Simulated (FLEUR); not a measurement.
# Collinear magnetic orders of GdP with FLEUR

Wanted: the moments of GdP and the energy of each order that was tried.

Method: PBE with U = 6 eV on Gd f; all-electron FLAPW, Dirac cores, scalar-relativistic bands, in FLEUR MaX-R8.1.

Most raw output is cut from this account.

### Step 1. Set-up

The structure is cubic, space group Fm-3m (No. 225). The conventional cell has a = 5.740 Å, b = 5.740 Å, c = 5.740 Å, α = 90.00°, β = 90.00°, γ = 90.00°. Nearest to Gd lie 6 P at 2.87 Å. Nearest to P lie 6 Gd at 2.87 Å. Farther neighbours are not listed.

The cell comes from a database of computed structures and need not be the stable phase.

### Step 2. Start 1: ferro +

The parallel start comes first: it shows whether parallel moments hold. A Hubbard U acts on the open shell, since semilocal functionals spread its electrons too much.

The file n_mmp_mat seeds the f occupations with whole cubic orbitals by Hund's first rule, so that the U acts from the first pass. inpgen writes inp.xml from crystal.txt; cutoffs, mixing, functional, smearing and local orbitals are then set in the file. The k list default-1 (kpts.xml, not shown) is a Γ-centred 10×10×10 mesh; where the ranks do not divide the number of points, some are split in two of half the weight.

inp.xml

```
<?xml version="1.0" encoding="UTF-8" standalone="no"?>
<fleurInput fleurInputVersion="0.39">
   <comment>
      GdP
   </comment>
   <calculationSetup>
      <cutoffs Kmax="3.6" Gmax="10.8" GmaxXC="10.8" numbands="0"/>
      <scfLoop itmax="120" minDistance="0.0001" maxIterBroyd="15" imix="Anderson" alpha="0.05" precondParam="0.0" spinf="2.0" sdNocoIR="T"/>
      <coreElectrons ctail="T" frcor="F" kcrel="0" coretail_lmax="0"/>
      <xcFunctional name="pbe" relativisticCorrections="F"/>
      <magnetism jspins="2"/>
      <soc l_soc="F" theta="0.0" phi="0.0" spav="F"/>
      <expertModes spex="0" secvar="F"/>
      <geometryOptimization l_f="F" forcealpha="1.0" forcemix="BFGS" epsdisp="0.00001" epsforce="0.00001"/>
      <ldaU l_linMix="F" mixParam="0.05" spinf="1.0"/>
   </calculationSetup>
   <cell>
      <bzIntegration valenceElectrons="23.0" mode="hist" fermiSmearingEnergy="0.00183747">
         <kPointListSelection listName="default-1"/>
         <xi:include xmlns:xi="http://www.w3.org/2001/XInclude" href="kpts.xml"> </xi:include>
      </bzIntegration>
      <xi:include xmlns:xi="http://www.w3.org/2001/XInclude" href="sym.xml"> </xi:include>
      <bulkLattice scale="1.0">
         <bravaisMatrix>
            <row-1>    0.0000000000000000     5.4233959069468174     5.4233959069468174</row-1>
            <row-2>    5.4233959069468174     0.0000000000000000     5.4233959069468174</row-2>
            <row-3>    5.4233959069468174     5.4233959069468174     0.0000000000000000</row-3>
         </bravaisMatrix>
      </bulkLattice>
   </cell>
   <atomSpecies>
      <species name="Gadolinium7.000" element="Gd" atomicNumber="64">
         <mtSphere radius="2.8" gridPoints="925" logIncrement="0.014"/>
         <atomicCutoffs lmax="10" lnonsphr="8"/>
         <electronConfig flipSpins="F">
            <coreConfig>(1s1/2) (2s1/2) (2p1/2) (2p3/2) (3s1/2) (3p1/2) (3p3/2) (4s1/2) (3d3/2) (3d5/2) (4p1/2) (4p3/2) (4d3/2) (4d5/2)</coreConfig>
            <valenceConfig>(5s1/2) (5p1/2) (5p3/2) (6s1/2) (4f5/2) (4f7/2) (5d3/2) (5d5/2)</valenceConfig>
            <stateOccupation state="(4f5/2)" spinUp="2.5" spinDown="0.5"/>
            <stateOccupation state="(4f7/2)" spinUp="4.0" spinDown="0.0"/>
            <stateOccupation state="(5d3/2)" spinUp="0.4" spinDown="0.0"/>
            <stateOccupation state="(5d5/2)" spinUp="0.6" spinDown="0.0"/>
         </electronConfig>
         <energyParameters s="6" p="6" d="5" f="4"/>
         <ldaU l="3" U="6.0" J="0.0" l_amf="F"/>
         <lo type="SCLO" l="0" n="5" eDeriv="0"/>
         <lo type="SCLO" l="1" n="5" eDeriv="0"/>
      </species>
      <species name="Phosphorous (P)" element="P" atomicNumber="15">
         <mtSphere radius="2.09" gridPoints="691" logIncrement="0.017"/>
         <atomicCutoffs lmax="8" lnonsphr="6"/>
         <electronConfig flipSpins="F">
            <coreConfig>(1s1/2) (2s1/2) (2p1/2) (2p3/2)</coreConfig>
            <valenceConfig>(3s1/2) (3p1/2) (3p3/2)</valenceConfig>
            <stateOccupation state="(3p1/2)" spinUp="0.500000" spinDown="0.500000"/>
            <stateOccupation state="(3p3/2)" spinUp="1.000000" spinDown="1.000000"/>
         </electronConfig>
         <energyParameters s="3" p="3" d="3" f="4"/>
      </species>
   </atomSpecies>
   <atomGroups>
      <atomGroup species="Gadolinium7.000">
         <relPos label="                   1">.0000000000 .0000000000 .0000000000</relPos>
         <force calculate="T" relaxXYZ="TTT"/>
      </atomGroup>
      <atomGroup species="Phosphorous (P)">
         <relPos label="                   2">1.000/2.000 1.000/2.000 1.000/2.000</relPos>
         <force calculate="T" relaxXYZ="TTT"/>
      </atomGroup>
   </atomGroups>
   <output dos="F" band="F" slice="F">
      <bandDOS minEnergy="-.5*Htr" maxEnergy="0.5*Htr" sigma="0.015" storeEVData="T"/>
      <plotting iplot="0" polar="F">
         <plot TwoD="T" vec1="  1.0  0.0  0.0" vec2="  0.0  1.0  0.0" vec3="  0.0  0.0  1.0" zero="  0.0  0.0  0.0" file="plot"/>
      </plotting>
      <moessbauerParams electricFieldGradient="F" isomerShift="F" coreHyperfine="F" valenceHyperfine="F"/>
   </output>
</fleurInput>
```

crystal.txt

```
GdP
&input film=F cartesian=F /
0.00000000000  2.86993751970  2.86993751970
2.86993751970  0.00000000000  2.86993751970
2.86993751970  2.86993751970  0.00000000000
1.8897261246
1.0 1.0 1.0

2
64 0.00000000000  0.00000000000  0.00000000000 : 7.000
15 0.50000000000  0.50000000000  0.50000000000

&kpt div1=10 div2=10 div3=10 gamma=T /
```

Started as:

```bash
$ OMP_NUM_THREADS=1 inpgen -f crystal.txt > inpgen.log  # inp.xml is then edited as shown
$ OMP_NUM_THREADS=1 mpirun -n 4 fleur_MPI > fleur.log
```

It took 20 s on 4 MPI ranks of Intel Xeon Platinum 8259CL at 2.50GHz (Skylake/Cascade Lake), shared host; peak memory 0.26 GiB; 78 s of CPU time.

Read from the output:

| Property | Result |
| --- | --- |
| free energy | -316271.6899 eV |
| program's band gap on this mesh (in a metal only a level spacing) | 0 eV |
| magnetization | 7.002 μB |
| final state | ferromagnetic, with opposed induced moments |
| largest moment | 7.050 μB |

After 15 cycles the largest moment stands at 7.05 μB.

### Step 3. Run 2 (antiferro q=(0,0,1/2) +-)

Reversing part of the moments tests the sign of the couplings between them.

This order needs a doubled cell of 4 atoms. The mesh is halved along the doubled vector, so that both cells sample the same points. The k list default-1 (kpts.xml, not shown) is a Γ-centred 10×10×5 mesh.

Edit inp.xml of step 2 so:

```diff
@@ -17,3 +17,3 @@
    <cell>
-      <bzIntegration valenceElectrons="23.0" mode="hist" fermiSmearingEnergy="0.00183747">
+      <bzIntegration valenceElectrons="46.0" mode="hist" fermiSmearingEnergy="0.00183747">
          <kPointListSelection listName="default-1"/>
@@ -26,3 +26,3 @@
             <row-2>    5.4233959069468174     0.0000000000000000     5.4233959069468174</row-2>
-            <row-3>    5.4233959069468174     5.4233959069468174     0.0000000000000000</row-3>
+            <row-3>   10.8467918138936348    10.8467918138936348     0.0000000000000000</row-3>
          </bravaisMatrix>
@@ -41,2 +41,18 @@
             <stateOccupation state="(5d5/2)" spinUp="0.6" spinDown="0.0"/>
+         </electronConfig>
+         <energyParameters s="6" p="6" d="5" f="4"/>
+         <ldaU l="3" U="6.0" J="0.0" l_amf="F"/>
+         <lo type="SCLO" l="0" n="5" eDeriv="0"/>
+         <lo type="SCLO" l="1" n="5" eDeriv="0"/>
+      </species>
+      <species name="Gadolinium-7.000" element="Gd" atomicNumber="64">
+         <mtSphere radius="2.8" gridPoints="925" logIncrement="0.014"/>
+         <atomicCutoffs lmax="10" lnonsphr="8"/>
+         <electronConfig flipSpins="F">
+            <coreConfig>(1s1/2) (2s1/2) (2p1/2) (2p3/2) (3s1/2) (3p1/2) (3p3/2) (4s1/2) (3d3/2) (3d5/2) (4p1/2) (4p3/2) (4d3/2) (4d5/2)</coreConfig>
+            <valenceConfig>(5s1/2) (5p1/2) (5p3/2) (6s1/2) (4f5/2) (4f7/2) (5d3/2) (5d5/2)</valenceConfig>
+            <stateOccupation state="(4f5/2)" spinUp="0.5" spinDown="2.5"/>
+            <stateOccupation state="(4f7/2)" spinUp="0.0" spinDown="4.0"/>
+            <stateOccupation state="(5d3/2)" spinUp="0.0" spinDown="0.4"/>
+            <stateOccupation state="(5d5/2)" spinUp="0.0" spinDown="0.6"/>
          </electronConfig>
@@ -64,4 +80,9 @@
       </atomGroup>
+      <atomGroup species="Gadolinium-7.000">
+         <relPos label="                   2">.0000000000 .0000000000 1.000/2.000</relPos>
+         <force calculate="T" relaxXYZ="TTT"/>
+      </atomGroup>
       <atomGroup species="Phosphorous (P)">
-         <relPos label="                   2">1.000/2.000 1.000/2.000 1.000/2.000</relPos>
+         <relPos label="                   3">1.000/2.000 1.000/2.000 1.000/4.000</relPos>
+         <relPos label="                   4">1.000/2.000 1.000/2.000 -1.000/4.000</relPos>
          <force calculate="T" relaxXYZ="TTT"/>
```

crystal.txt

```
GdP
&input film=F cartesian=F /
0.00000000000  2.86993751970  2.86993751970
2.86993751970  0.00000000000  2.86993751970
5.73987503940  5.73987503940  0.00000000000
1.8897261246
1.0 1.0 1.0

4
64 0.00000000000  0.00000000000  0.00000000000 : 7.000
64 0.00000000000  0.00000000000  0.50000000000 : -7.000
15 0.50000000000  0.50000000000  0.25000000000
15 0.50000000000  0.50000000000  0.75000000000

&kpt div1=10 div2=10 div3=5 gamma=T /
```

Elapsed: 2.7 min, on 4 MPI ranks; peak memory 0.5 GiB.

Spin moment in the muffin-tin sphere by atom:

```
atom  spin moment in the muffin-tin sphere (μB)
 Gd1                                       7.08
 Gd2                                      -7.08
  P3                                       0.00
  P4                                       0.00
```

Read from the output:

- free energy: -632543.3943 eV
- program's band gap on this mesh (in a metal only a level spacing): 0.001035 eV
- magnetization: 0 μB
- final state: antiferromagnetic

It lies 7.28 meV a seeded atom under the first start, and its largest moment is 7.08 μB against 7.05 μB.

### Step 4. Run 3 (antiferro q=(0,1/2,1/2) +-)

An opposed order shows whether neighbours prefer unlike signs.

This order needs a doubled cell of 4 atoms. The mesh is halved along the doubled vector, so that both cells sample the same points. The k list default-1 (kpts.xml, not shown) is a Γ-centred 10×5×10 mesh.

Edit inp.xml of step 3 so:

```diff
@@ -25,4 +25,4 @@
             <row-1>    0.0000000000000000     5.4233959069468174     5.4233959069468174</row-1>
-            <row-2>    5.4233959069468174     0.0000000000000000     5.4233959069468174</row-2>
-            <row-3>   10.8467918138936348    10.8467918138936348     0.0000000000000000</row-3>
+            <row-2>   10.8467918138936348     0.0000000000000000    10.8467918138936348</row-2>
+            <row-3>   10.8467918138936348     5.4233959069468174     5.4233959069468174</row-3>
          </bravaisMatrix>
@@ -81,3 +81,3 @@
       <atomGroup species="Gadolinium-7.000">
-         <relPos label="                   2">.0000000000 .0000000000 1.000/2.000</relPos>
+         <relPos label="                   2">.0000000000 1.000/2.000 .0000000000</relPos>
          <force calculate="T" relaxXYZ="TTT"/>
@@ -85,4 +85,7 @@
       <atomGroup species="Phosphorous (P)">
-         <relPos label="                   3">1.000/2.000 1.000/2.000 1.000/4.000</relPos>
-         <relPos label="                   4">1.000/2.000 1.000/2.000 -1.000/4.000</relPos>
+         <relPos label="                   3">1.000/2.000 .0000000000 1.000/2.000</relPos>
+         <force calculate="T" relaxXYZ="TTT"/>
+      </atomGroup>
+      <atomGroup species="Phosphorous (P)">
+         <relPos label="                   4">1.000/2.000 1.000/2.000 1.000/2.000</relPos>
          <force calculate="T" relaxXYZ="TTT"/>
```

crystal.txt

```
GdP
&input film=F cartesian=F /
0.00000000000  2.86993751970  2.86993751970
5.73987503940  0.00000000000  5.73987503940
5.73987503940  2.86993751970  2.86993751970
1.8897261246
1.0 1.0 1.0

4
64 0.00000000000  0.00000000000  0.00000000000 : 7.000
64 0.00000000000  0.50000000000  0.00000000000 : -7.000
15 0.50000000000  0.00000000000  0.50000000000
15 0.50000000000  0.50000000000  0.50000000000

&kpt div1=10 div2=5 div3=10 gamma=T /
```

Elapsed: 3.1 min, on 4 MPI ranks; peak memory 0.52 GiB; 12 min of CPU time.

Spin moment in the muffin-tin sphere by atom:

```
atom  spin moment in the muffin-tin sphere (μB)
 Gd1                                       7.07
 Gd2                                      -7.07
  P3                                       0.03
  P4                                      -0.03
```

Read from the output:

```
free energy                                                       : -632543.3852 eV
program's band gap on this mesh (in a metal only a level spacing) : 0.007580 eV
magnetization                                                     : 0 μB
final state                                                       : antiferromagnetic
```

It lies 2.71 meV a seeded atom under the first start, and its largest moment is 7.07 μB against 7.05 μB.

### Step 5. Order 4, typed as no spin polarisation

A spinless run shows what the cell costs with no moments; under a U that can hold a penalty on part-filled orbitals beside the lost exchange.

The k list default-1 (kpts.xml, not shown) is a Γ-centred 10×10×10 mesh.

inp.xml

```
<?xml version="1.0" encoding="UTF-8" standalone="no"?>
<fleurInput fleurInputVersion="0.39">
   <comment>
      GdP
   </comment>
   <calculationSetup>
      <cutoffs Kmax="3.6" Gmax="10.8" GmaxXC="10.8" numbands="0"/>
      <scfLoop itmax="120" minDistance="0.0001" maxIterBroyd="15" imix="Anderson" alpha="0.05" precondParam="0.0" spinf="2.0" sdNocoIR="T"/>
      <coreElectrons ctail="T" frcor="F" kcrel="0" coretail_lmax="0"/>
      <xcFunctional name="pbe" relativisticCorrections="F"/>
      <magnetism jspins="1"/>
      <soc l_soc="F" theta="0.0" phi="0.0" spav="F"/>
      <expertModes spex="0" secvar="F"/>
      <geometryOptimization l_f="F" forcealpha="1.0" forcemix="BFGS" epsdisp="0.00001" epsforce="0.00001"/>
      <ldaU l_linMix="F" mixParam="0.05" spinf="1.0"/>
   </calculationSetup>
   <cell>
      <bzIntegration valenceElectrons="23.0" mode="hist" fermiSmearingEnergy="0.00183747">
         <kPointListSelection listName="default-1"/>
         <xi:include xmlns:xi="http://www.w3.org/2001/XInclude" href="kpts.xml"> </xi:include>
      </bzIntegration>
      <xi:include xmlns:xi="http://www.w3.org/2001/XInclude" href="sym.xml"> </xi:include>
      <bulkLattice scale="1.0">
         <bravaisMatrix>
            <row-1>    0.0000000000000000     5.4233959069468174     5.4233959069468174</row-1>
            <row-2>    5.4233959069468174     0.0000000000000000     5.4233959069468174</row-2>
            <row-3>    5.4233959069468174     5.4233959069468174     0.0000000000000000</row-3>
         </bravaisMatrix>
      </bulkLattice>
   </cell>
   <atomSpecies>
      <species name="Gadolinium (Gd)" element="Gd" atomicNumber="64">
         <mtSphere radius="2.8" gridPoints="925" logIncrement="0.014"/>
         <atomicCutoffs lmax="10" lnonsphr="8"/>
         <electronConfig flipSpins="F">
            <coreConfig>(1s1/2) (2s1/2) (2p1/2) (2p3/2) (3s1/2) (3p1/2) (3p3/2) (4s1/2) (3d3/2) (3d5/2) (4p1/2) (4p3/2) (4d3/2) (4d5/2)</coreConfig>
            <valenceConfig>(5s1/2) (5p1/2) (5p3/2) (6s1/2) (4f5/2) (4f7/2) (5d3/2) (5d5/2)</valenceConfig>
            <stateOccupation state="(4f5/2)" spinUp="1.500000" spinDown="1.500000"/>
            <stateOccupation state="(4f7/2)" spinUp="2.000000" spinDown="2.000000"/>
            <stateOccupation state="(5d3/2)" spinUp="0.200000" spinDown="0.200000"/>
            <stateOccupation state="(5d5/2)" spinUp="0.300000" spinDown="0.300000"/>
         </electronConfig>
         <energyParameters s="6" p="6" d="5" f="4"/>
         <ldaU l="3" U="6.0" J="0.0" l_amf="F"/>
         <lo type="SCLO" l="0" n="5" eDeriv="0"/>
         <lo type="SCLO" l="1" n="5" eDeriv="0"/>
      </species>
      <species name="Phosphorous (P)" element="P" atomicNumber="15">
         <mtSphere radius="2.09" gridPoints="691" logIncrement="0.017"/>
         <atomicCutoffs lmax="8" lnonsphr="6"/>
         <electronConfig flipSpins="F">
            <coreConfig>(1s1/2) (2s1/2) (2p1/2) (2p3/2)</coreConfig>
            <valenceConfig>(3s1/2) (3p1/2) (3p3/2)</valenceConfig>
            <stateOccupation state="(3p1/2)" spinUp="0.500000" spinDown="0.500000"/>
            <stateOccupation state="(3p3/2)" spinUp="1.000000" spinDown="1.000000"/>
         </electronConfig>
         <energyParameters s="3" p="3" d="3" f="4"/>
      </species>
   </atomSpecies>
   <atomGroups>
      <atomGroup species="Gadolinium (Gd)">
         <relPos label="                   1">.0000000000 .0000000000 .0000000000</relPos>
         <force calculate="T" relaxXYZ="TTT"/>
      </atomGroup>
      <atomGroup species="Phosphorous (P)">
         <relPos label="                   2">1.000/2.000 1.000/2.000 1.000/2.000</relPos>
         <force calculate="T" relaxXYZ="TTT"/>
      </atomGroup>
   </atomGroups>
   <output dos="F" band="F" slice="F">
      <bandDOS minEnergy="-.5*Htr" maxEnergy="0.5*Htr" sigma="0.015" storeEVData="T"/>
      <plotting iplot="0" polar="F">
         <plot TwoD="T" vec1="  1.0  0.0  0.0" vec2="  0.0  1.0  0.0" vec3="  0.0  0.0  1.0" zero="  0.0  0.0  0.0" file="plot"/>
      </plotting>
      <moessbauerParams electricFieldGradient="F" isomerShift="F" coreHyperfine="F" valenceHyperfine="F"/>
   </output>
</fleurInput>
```

crystal.txt

```
GdP
&input film=F cartesian=F /
0.00000000000  2.86993751970  2.86993751970
2.86993751970  0.00000000000  2.86993751970
2.86993751970  2.86993751970  0.00000000000
1.8897261246
1.0 1.0 1.0

2
64 0.00000000000  0.00000000000  0.00000000000
15 0.50000000000  0.50000000000  0.50000000000

&kpt div1=10 div2=10 div3=10 gamma=T /
```

It took 24 s on 4 MPI ranks; peak memory 0.24 GiB.

This step gave:

| Item | Value |
| --- | --- |
| free energy | -316253.7780 eV |
| program's band gap on this mesh (in a metal only a level spacing) | 2.03e-4 eV |
| final state | non-magnetic (no spin polarisation) |

It lies 17912 meV a seeded atom over the first start.

### Step 6. Ranking

Free energies are divided by the number of seeded atoms, so that cells of unlike size compare. Wavevectors q in the names are fractions of the primitive cell's reciprocal vectors.

Orders:

```
                     start                                  final state  typed order kept  energy over the lowest (meV a seeded atom)  largest sphere moment (μB)  net moment (μB a primitive cell)  mesh matched  CPU time (s)
                   ferro +  ferromagnetic, with opposed induced moments               yes                                       7.284                        7.05                             7.002           yes         78.21
  antiferro q=(0,0,1/2) +-                            antiferromagnetic               yes                                           0                       7.083                                 0           yes         655.3
antiferro q=(0,1/2,1/2) +-                            antiferromagnetic               yes                                       4.569                       7.065                                 0           yes         742.9
      no spin polarisation                                 non-magnetic                 -                                       17919                           0                                 0           yes         96.62
```

### Step 7. Outcome

```json
{
 "lowest state found": "antiferromagnetic (typed antiferro q=(0,0,1/2) +-)",
 "largest site spin moment": "7.08 μB",
 "next finished state": "antiferromagnetic, 4.57 meV a seeded atom higher",
 "spinless run over the lowest (under a U no clean measure of the moments)": "17919 meV a seeded atom"
}
```

The lowest state found is antiferromagnetic, reached from the start antiferro q=(0,0,1/2) +-, with moments up to 7.08 μB. The next finished state costs 4.6 meV a seeded atom. Under a U a spinless run can be left with part-filled orbitals, which the U penalises, or fall into a low-spin state, so its energy is no clean measure of what the moments gain. Only 4 starts were tried; other patterns of signs, canted and longer-period orders were not. The f shell is half filled, so the spin-only picture is fair.

[Logs and program files are shortened in this print: banners, set-up blocks, solver, clock and traceback lines can be left out without a mark of their own.]

[Logs are printed without paths, hosts, clocks, repeated set-up lines and the standing remarks that a program may print on its own settings, such as how far it seeks lower states.]

[Hosts, paths, dates, database ids (printed as entryN), source tags and the programs' standing remarks are cut or masked in the printed files.]

[Where a cell is said to come from a database of computed structures, the database is the Materials Project.]
